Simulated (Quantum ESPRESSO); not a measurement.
# CsH: deformation potentials from strained cells

What does a small strain do to the gap and valleys of CsH? The cell was relaxed beforehand at this level; its volume lies 14.1 % under that of the starting entry.

Main program and level: Quantum ESPRESSO 7.5; DFT LDA, scalar-relativistic, plane waves, GBRV ultrasoft pseudopotentials.

### Step 1. Starting point

It takes space group Pm-3m (No. 221, cubic). Conventional cell: a = 3.630 Å, b = 3.630 Å, c = 3.630 Å, α = 90.00°, β = 90.00°, γ = 90.00°. Cs has 8 H at 3.14 Å nearest. Nearest to H lie 8 Cs at 3.14 Å. Farther neighbours are not listed.

### Step 2. Ground state

The self-consistent density of the unstrained cell, on which its band runs build.

Contents of scf.in:

```
 &control
    calculation='scf',
    prefix='x',
    outdir='./tmp',
    pseudo_dir='./pseudo',
    tprnfor=.true.,
    tstress=.true.,
 /
 &system
    ibrav=0,
    nat=2,
    ntyp=2,
    ecutwfc=40.0,
    ecutrho=240.0,
    occupations='fixed',
    nbnd=7,
 /
 &electrons
    conv_thr=1.0d-12,
    mixing_beta=0.7,
    electron_maxstep=100,
 /
ATOMIC_SPECIES
 Cs    132.9055  Cs.upf
 H       1.0080  H.upf
CELL_PARAMETERS angstrom
     3.630002168    0.000000000    0.000000000
     0.000000000    3.630002168    0.000000000
     0.000000000    0.000000000    3.630002168
ATOMIC_POSITIONS crystal
 Cs     0.000000000   0.000000000   0.000000000
 H      0.500000000   0.500000000   0.500000000
K_POINTS automatic
 6 6 6 0 0 0
```

Command:

```bash
$ OMP_NUM_THREADS=1 mpirun -n 4 pw.x -nk 4 -in scf.in > scf.out
```

Output:

```text
Program PWSCF v.7.5

     This program is part of the open-source Quantum ESPRESSO suite
     for quantum simulation of materials; please cite
         "P. Giannozzi et al., J. Phys.:Condens. Matter 21 395502 (2009);
         "P. Giannozzi et al., J. Phys.:Condens. Matter 29 465901 (2017);
         "P. Giannozzi et al., J. Chem. Phys. 152 154105 (2020);
     in publications or presentations arising from this work. More details at

     Message from routine setup:
[...]
Total force =     0.000000     Total SCF correction =     0.000000

     Computing stress (Cartesian axis) and pressure

          total   stress  (Ry/bohr**3)                   (kbar)     P=        0.01
   0.00000004   0.00000000   0.00000000            0.01        0.00        0.00
   0.00000000   0.00000004   0.00000000            0.00        0.01        0.00
   0.00000000   0.00000000   0.00000004            0.00        0.00        0.01

     Writing all to output data dir ./tmp/x.save/ :
     XML data file, charge density, pseudopotentials, collected wavefunctions

   JOB DONE.
[key lines of the parts left out:]
!    total energy              =     -64.21357489 Ry
convergence has been achieved in  11 iterations
```

Wall time 2.2 s (4 MPI ranks of Arm Neoverse V1, shared host); peak memory 0.08 GiB; 8.6 s of CPU time.

A gap read on the k-mesh alone can miss the band edges.

Numbers from this step:

| Quantity | Value |
| --- | --- |
| free energy | -873.6702 eV |
| energy per atom | -436.8351 eV |
| volume per atom | 23.92 Å³ |
| pressure | 0.001 GPa |
| gap on the ground-state mesh | 2.426 eV |

At this level the gap is 2.43 eV on the k-mesh of the self-consistent run, which can miss the band edges.

### Step 3. Effective masses

Central differences along 13 directions give the curvature at each extremum. Two step lengths are used, which the caption names.

Contents of bands.in:

```
 &control
  verbosity = 'high'
    calculation='bands',
    prefix='x',
    outdir='./tmp',
    pseudo_dir='./pseudo',
 /
 &system
  nbnd = 13
    ibrav=0,
    nat=2,
    ntyp=2,
    ecutwfc=40.0,
    ecutrho=240.0,
    occupations='fixed',
 /
 &electrons
  diago_full_acc = .true.
  diago_thr_init = 1.0d-9
    conv_thr=1.0d-12,
    mixing_beta=0.7,
    electron_maxstep=100,
 /
ATOMIC_SPECIES
 Cs    132.9055  Cs.upf
 H       1.0080  H.upf
CELL_PARAMETERS angstrom
     3.630002168    0.000000000    0.000000000
     0.000000000    3.630002168    0.000000000
     0.000000000    0.000000000    3.630002168
ATOMIC_POSITIONS crystal
 Cs     0.000000000   0.000000000   0.000000000
 H      0.500000000   0.500000000   0.500000000
K_POINTS crystal
 265
  -0.500000000 -0.500000000 -0.500000000 1
  -0.476890688 -0.500000000 -0.500000000 1
  -0.500000000 -0.476890688 -0.500000000 1
  -0.500000000 -0.500000000 -0.476890688 1
  -0.483659249 -0.483659249 -0.500000000 1
  -0.483659249 -0.516340751 -0.500000000 1
  -0.483659249 -0.500000000 -0.483659249 1
  -0.483659249 -0.500000000 -0.516340751 1
      [... 257 more points cut here ...]
```

Command:

```bash
$ OMP_NUM_THREADS=1 mpirun -n 4 pw.x -nk 4 -in bands.in > bands.out
```

Output:

```text
[banner, memory and clock lines left out]
Program PWSCF v.7.5

     Atomic positions and unit cell read from directory:
     ./tmp/x.save/

     Message from routine setup:
     using ibrav=0 with symmetry is DISCOURAGED, use correct ibrav instead

     G-vector sticks info

     bravais-lattice index     =            0
     lattice parameter (alat)  =       6.8597  a.u.
     unit-cell volume          =     322.7879 (a.u.)^3
     number of atoms/cell      =            2
     number of atomic types    =            2
     number of electrons       =        10.00
[...]
k =-0.5000-0.4769-0.5000 (  1376 PWs)   bands (ev):

   -15.6685  -3.4498  -3.4498  -3.4397   5.3793   7.8352   7.8352   7.8500
    17.6994  17.7527  17.9891  17.9891  18.8795

          k =-0.5000-0.5000-0.4769 (  1376 PWs)   bands (ev):

   -15.6685  -3.4498  -3.4498  -3.4397   5.3793   7.8352   7.8352   7.8500
    17.6994  17.7527  17.9891  17.9891  18.8795

     [... levels at further points cut ...]
          k =-0.4733-0.5267-0.5267 (  1376 PWs)   bands (ev):

   -15.6724  -3.4441  -3.4413  -3.4413   5.3308   7.8536   7.8536   7.9636
    17.5807  17.5807  17.6973  17.8756  19.2958

     XML data file, pseudopotentials, collected wavefunctions
```

It took 23 s on 4 MPI ranks; peak memory 0.08 GiB.

Numbers from this step:

```yaml
gap: 2.426 eV
least_direct_gap_at_the_extrema: 2.426 eV
```

Principal masses from central differences at 0.008 and 0.03 1/Å; none where several bands meet, where no mass tensor could be fitted or where the gap at the point is too small for a parabola; 0.04 and 0.08 1/Å away from Γ, extrapolated to zero step, since the plane-wave count jumps with k. Band extrema:

| band | point | k1 | k2 | k3 | valleys in the zone | degeneracy | E - E_VBM (eV) | direct gap there (eV) | m1 (m_e) | m2 (m_e) | m3 (m_e) | DOS mass of one valley (m_e) | conductivity mass (m_e) | non-parabolicity (1/eV) |
| --- | --- | --- | --- | --- | --- | --- | --- | --- | --- | --- | --- | --- | --- | --- |
| conduction | R | -0.5 | -0.5 | -0.5 | 1 | 3 | 2.426 | 2.426 | - | - | - | - | - | - |
| conduction | X | 0 | 0 | -0.5 | 3 | 1 | 2.713 | 2.713 | 0.28 | 0.365 | 0.365 | 0.334 | 0.332 | - |
| conduction | Γ | 0 | 0 | 0 | 1 | 2 | 3.157 | 5.303 | - | - | - | - | - | - |
| valence | X | 0 | 0 | -0.5 | 3 | 1 | 0 | 2.713 | 0.358 | 0.78 | 0.78 | 0.602 | 0.56 | - |
| valence | R | -0.5 | -0.5 | -0.5 | 1 | 1 | -1.00e-4 | 2.426 | 0.345 | 0.345 | 0.345 | 0.345 | 0.345 | - |

The refined gap is 2.426 eV, within a few meV of the value on the ground-state mesh. Spin–orbit coupling is left out, and with these heavy atoms it can move the edges and change the masses.

### Step 4. Ground state of the strained cell: uniform, +1 %

Uniform scaling of the cell gives the volume potentials and the stiffness against it.

The cell differs from the one that the last finished run ended in (a 3.630 → 3.666 Å, b 3.630 → 3.666 Å, c 3.630 → 3.666 Å).

scf.in, as its differences from that of step 2:

```diff
@@ -18,3 +18,3 @@
  &electrons
-    conv_thr=1.0d-12,
+    conv_thr=1.0d-10,
     mixing_beta=0.7,
@@ -26,5 +26,5 @@
 CELL_PARAMETERS angstrom
-     3.630002168    0.000000000    0.000000000
-     0.000000000    3.630002168    0.000000000
-     0.000000000    0.000000000    3.630002168
+     3.666302190    0.000000000    0.000000000
+     0.000000000    3.666302190    0.000000000
+     0.000000000    0.000000000    3.666302190
 ATOMIC_POSITIONS crystal
```

Command:

```bash
$ OMP_NUM_THREADS=1 mpirun -n 4 pw.x -nk 4 -in scf.in > scf.out
```

Output:

```text
[banner, memory and clock lines left out]
Program PWSCF v.7.5

     Message from routine setup:
     using ibrav=0 with symmetry is DISCOURAGED, use correct ibrav instead

     G-vector sticks info

     bravais-lattice index     =            0
     lattice parameter (alat)  =       6.9283  a.u.
     unit-cell volume          =     332.5687 (a.u.)^3
     number of atoms/cell      =            2
     number of atomic types    =            2
     number of electrons       =        10.00
[...]
atom    2 type  2   force =     0.00000000    0.00000000    0.00000000

     Total force =     0.000000     Total SCF correction =     0.000000

     Computing stress (Cartesian axis) and pressure

          total   stress  (Ry/bohr**3)                   (kbar)     P=       -5.27
  -0.00003581   0.00000000   0.00000000           -5.27        0.00        0.00
   0.00000000  -0.00003581   0.00000000            0.00       -5.27        0.00
   0.00000000   0.00000000  -0.00003581            0.00        0.00       -5.27

     XML data file, charge density, pseudopotentials, collected wavefunctions
[key lines of the parts left out:]
!    total energy              =     -64.21340837 Ry
convergence has been achieved in   9 iterations
```

The job ended after 2.1 s (4 MPI ranks; peak memory 0.25 GiB; 7.9 s of CPU time).

The run ends at a pressure of -0.53 GPa.

### Step 5. Strained cell: uniform, +1 %

The levels at the band extrema in this cell.

Contents of bands.in:

```
 &control
  verbosity = 'high'
    calculation='bands',
    prefix='x',
    outdir='./tmp',
    pseudo_dir='./pseudo',
 /
 &system
  nbnd = 13
    ibrav=0,
    nat=2,
    ntyp=2,
    ecutwfc=40.0,
    ecutrho=240.0,
    occupations='fixed',
 /
 &electrons
  diago_full_acc = .true.
  diago_thr_init = 1.0d-9
    conv_thr=1.0d-10,
    mixing_beta=0.7,
    electron_maxstep=100,
 /
ATOMIC_SPECIES
 Cs    132.9055  Cs.upf
 H       1.0080  H.upf
CELL_PARAMETERS angstrom
     3.666302190    0.000000000    0.000000000
     0.000000000    3.666302190    0.000000000
     0.000000000    0.000000000    3.666302190
ATOMIC_POSITIONS crystal
 Cs     0.000000000   0.000000000   0.000000000
 H      0.500000000   0.500000000   0.500000000
K_POINTS crystal
 7
   0.500000000  0.500000000  0.500000000 1
   0.000000000  0.000000000  0.500000000 1
   0.000000000  0.500000000  0.000000000 1
   0.500000000  0.000000000  0.000000000 1
   0.000000000  0.000000000  0.500000000 1
   0.000000000  0.500000000  0.000000000 1
   0.500000000  0.000000000  0.000000000 1
```

Command:

```bash
$ OMP_NUM_THREADS=1 mpirun -n 4 pw.x -nk 4 -in bands.in > bands.out
```

Output:

```text
[banner, memory and clock lines left out]
Program PWSCF v.7.5

     Atomic positions and unit cell read from directory:
     ./tmp/x.save/

     Message from routine setup:
     using ibrav=0 with symmetry is DISCOURAGED, use correct ibrav instead

     G-vector sticks info

     bravais-lattice index     =            0
     lattice parameter (alat)  =       6.9283  a.u.
     unit-cell volume          =     332.5687 (a.u.)^3
     number of atoms/cell      =            2
     number of atomic types    =            2
     number of electrons       =        10.00
[...]
k = 0.0000 0.5000 0.0000 (  1422 PWs)   bands (ev):

   -16.4306  -4.4666  -2.1808  -2.1808   5.0960   7.7764   9.2025  11.4140
    11.4140  14.0870  15.9550  16.6207  17.3886

          k = 0.5000 0.0000 0.0000 (  1422 PWs)   bands (ev):

   -16.4306  -4.4666  -2.1808  -2.1808   5.0960   7.7764   9.2025  11.4140
    11.4140  14.0870  15.9550  16.6207  17.3886

     [... levels at further points cut ...]
          k = 0.5000 0.0000 0.0000 (  1422 PWs)   bands (ev):

   -16.4306  -4.4666  -2.1808  -2.1808   5.0960   7.7764   9.2025  11.4140
    11.4140  14.0870  15.9550  16.6207  17.3886

     XML data file, pseudopotentials, collected wavefunctions
```

Run time: 1.3 s. Hardware: 4 MPI ranks; peak memory 0.25 GiB; 5 s of CPU time.

From the highest filled level of the list; bands 1 to 5 are filled. Levels at the listed points:

| k1 | k2 | k3 | band 3 (eV) | band 4 (eV) | band 5 (eV) | band 6 (eV) | band 7 (eV) | band 8 (eV) |
| --- | --- | --- | --- | --- | --- | --- | --- | --- |
| 0.5 | 0.5 | 0.5 | -8.855 | -8.855 | 0 | 2.44 | 2.44 | 2.44 |
| 0 | 0 | 0.5 | -7.335 | -7.335 | -0.0583 | 2.622 | 4.048 | 6.26 |
| 0 | 0.5 | 0 | -7.335 | -7.335 | -0.0583 | 2.622 | 4.048 | 6.26 |
| 0.5 | 0 | 0 | -7.335 | -7.335 | -0.0583 | 2.622 | 4.048 | 6.26 |
| 0 | 0 | 0.5 | -7.335 | -7.335 | -0.0583 | 2.622 | 4.048 | 6.26 |
| 0 | 0.5 | 0 | -7.335 | -7.335 | -0.0583 | 2.622 | 4.048 | 6.26 |
| 0.5 | 0 | 0 | -7.335 | -7.335 | -0.0583 | 2.622 | 4.048 | 6.26 |

### Step 6. Ground state of the strained cell: uniform, -1 %

The same strain reversed: the difference of the two runs gives the linear term.

The cell differs from the one that the last finished run ended in (a 3.666 → 3.594 Å, b 3.666 → 3.594 Å, c 3.666 → 3.594 Å).

scf.in, as its differences from that of step 4:

```diff
@@ -26,5 +26,5 @@
 CELL_PARAMETERS angstrom
-     3.666302190    0.000000000    0.000000000
-     0.000000000    3.666302190    0.000000000
-     0.000000000    0.000000000    3.666302190
+     3.593702146    0.000000000    0.000000000
+     0.000000000    3.593702146    0.000000000
+     0.000000000    0.000000000    3.593702146
 ATOMIC_POSITIONS crystal
```

Command:

```bash
$ OMP_NUM_THREADS=1 mpirun -n 4 pw.x -nk 4 -in scf.in > scf.out
```

Output:

```text
[banner, memory and clock lines left out]
Program PWSCF v.7.5

     Message from routine setup:
     using ibrav=0 with symmetry is DISCOURAGED, use correct ibrav instead

     G-vector sticks info

     bravais-lattice index     =            0
     lattice parameter (alat)  =       6.7911  a.u.
     unit-cell volume          =     313.2008 (a.u.)^3
     number of atoms/cell      =            2
     number of atomic types    =            2
     number of electrons       =        10.00
[...]
atom    2 type  2   force =     0.00000000    0.00000000    0.00000000

     Total force =     0.000000     Total SCF correction =     0.000000

     Computing stress (Cartesian axis) and pressure

          total   stress  (Ry/bohr**3)                   (kbar)     P=        6.15
   0.00004182   0.00000000   0.00000000            6.15        0.00        0.00
   0.00000000   0.00004182   0.00000000            0.00        6.15        0.00
   0.00000000   0.00000000   0.00004182            0.00        0.00        6.15

     XML data file, charge density, pseudopotentials, collected wavefunctions
[key lines of the parts left out:]
!    total energy              =     -64.21337606 Ry
convergence has been achieved in   9 iterations
```

Run time: 2 s. Hardware: 4 MPI ranks; peak memory 0.25 GiB; 7.7 s of CPU time.

The run ends at a pressure of 0.61 GPa.

### Step 7. Strained cell: uniform, -1 %

bands.in, as its differences from that of step 5:

```diff
@@ -27,5 +27,5 @@
 CELL_PARAMETERS angstrom
-     3.666302190    0.000000000    0.000000000
-     0.000000000    3.666302190    0.000000000
-     0.000000000    0.000000000    3.666302190
+     3.593702146    0.000000000    0.000000000
+     0.000000000    3.593702146    0.000000000
+     0.000000000    0.000000000    3.593702146
 ATOMIC_POSITIONS crystal
```

Command:

```bash
$ OMP_NUM_THREADS=1 mpirun -n 4 pw.x -nk 4 -in bands.in > bands.out
```

Output:

```text
[banner, memory and clock lines left out]
Program PWSCF v.7.5

     Atomic positions and unit cell read from directory:
     ./tmp/x.save/

     Message from routine setup:
     using ibrav=0 with symmetry is DISCOURAGED, use correct ibrav instead

     G-vector sticks info

     bravais-lattice index     =            0
     lattice parameter (alat)  =       6.7911  a.u.
     unit-cell volume          =     313.2008 (a.u.)^3
     number of atoms/cell      =            2
     number of atomic types    =            2
     number of electrons       =        10.00
[...]
k = 0.0000 0.5000 0.0000 (  1342 PWs)   bands (ev):

   -15.8584  -4.0739  -1.4617  -1.4617   5.7113   8.4595   9.7734  12.0885
    12.0885  14.7064  16.9594  17.7740  18.0318

          k = 0.5000 0.0000 0.0000 (  1342 PWs)   bands (ev):

   -15.8584  -4.0739  -1.4617  -1.4617   5.7113   8.4595   9.7734  12.0885
    12.0885  14.7064  16.9594  17.7740  18.0318

     [... levels at further points cut ...]
          k = 0.5000 0.0000 0.0000 (  1342 PWs)   bands (ev):

   -15.8584  -4.0739  -1.4617  -1.4617   5.7113   8.4595   9.7734  12.0885
    12.0885  14.7064  16.9594  17.7740  18.0318

     XML data file, pseudopotentials, collected wavefunctions
```

Wall time 1.3 s (4 MPI ranks); peak memory 0.25 GiB; 4.8 s of CPU time.

From the highest filled level of the list; bands 1 to 5 are filled. Levels at the listed points:

| k1 | k2 | k3 | band 3 (eV) | band 4 (eV) | band 5 (eV) | band 6 (eV) | band 7 (eV) | band 8 (eV) |
| --- | --- | --- | --- | --- | --- | --- | --- | --- |
| 0.5 | 0.5 | 0.5 | -8.898 | -8.898 | -0.0633 | 2.349 | 2.349 | 2.349 |
| 0 | 0 | 0.5 | -7.173 | -7.173 | 0 | 2.748 | 4.062 | 6.377 |
| 0 | 0.5 | 0 | -7.173 | -7.173 | 0 | 2.748 | 4.062 | 6.377 |
| 0.5 | 0 | 0 | -7.173 | -7.173 | 0 | 2.748 | 4.062 | 6.377 |
| 0 | 0 | 0.5 | -7.173 | -7.173 | 0 | 2.748 | 4.062 | 6.377 |
| 0 | 0.5 | 0 | -7.173 | -7.173 | 0 | 2.748 | 4.062 | 6.377 |
| 0.5 | 0 | 0 | -7.173 | -7.173 | 0 | 2.748 | 4.062 | 6.377 |

### Step 8. Ground state of the strained cell: along z, +1 %

A stretch along z lowers the symmetry: it can split degenerate edges and shift valleys on the z axis against those on x and y.

The cell differs from the one that the last finished run ended in (a 3.594 → 3.630 Å, b 3.594 → 3.630 Å, c 3.594 → 3.666 Å).

scf.in, as its differences from that of step 6:

```diff
@@ -26,5 +26,5 @@
 CELL_PARAMETERS angstrom
-     3.593702146    0.000000000    0.000000000
-     0.000000000    3.593702146    0.000000000
-     0.000000000    0.000000000    3.593702146
+     3.630002168    0.000000000    0.000000000
+     0.000000000    3.630002168    0.000000000
+     0.000000000    0.000000000    3.666302190
 ATOMIC_POSITIONS crystal
```

Command:

```bash
$ OMP_NUM_THREADS=1 mpirun -n 4 pw.x -nk 4 -in scf.in > scf.out
```

Output:

```text
[banner, memory and clock lines left out]
Program PWSCF v.7.5

     Message from routine setup:
     using ibrav=0 with symmetry is DISCOURAGED, use correct ibrav instead

     G-vector sticks info

     bravais-lattice index     =            0
     lattice parameter (alat)  =       6.8597  a.u.
     unit-cell volume          =     326.0158 (a.u.)^3
     number of atoms/cell      =            2
     number of atomic types    =            2
     number of electrons       =        10.00
[...]
atom    2 type  2   force =     0.00000000    0.00000000    0.00000000

     Total force =     0.000000     Total SCF correction =     0.000000

     Computing stress (Cartesian axis) and pressure

          total   stress  (Ry/bohr**3)                   (kbar)     P=       -1.82
  -0.00000147   0.00000000   0.00000000           -0.22        0.00        0.00
   0.00000000  -0.00000147   0.00000000            0.00       -0.22        0.00
   0.00000000   0.00000000  -0.00003409            0.00        0.00       -5.02

     XML data file, charge density, pseudopotentials, collected wavefunctions
[key lines of the parts left out:]
!    total energy              =     -64.21352365 Ry
convergence has been achieved in   9 iterations
```

Elapsed: 2.7 s, on 4 MPI ranks; peak memory 0.25 GiB.

The run ends at a pressure of -0.18 GPa.

(Continued in part 2 of 2.)

[Launcher and loader lines and one remark on files are left out of these logs.]

[Logs are printed without paths, hosts, clocks, repeated set-up lines and the standing remarks that a program may print on its own settings, such as how far it seeks lower states.]

[Hosts, paths, dates, database ids (printed as entryN), source tags and the programs' standing remarks are cut or masked in the printed files.]
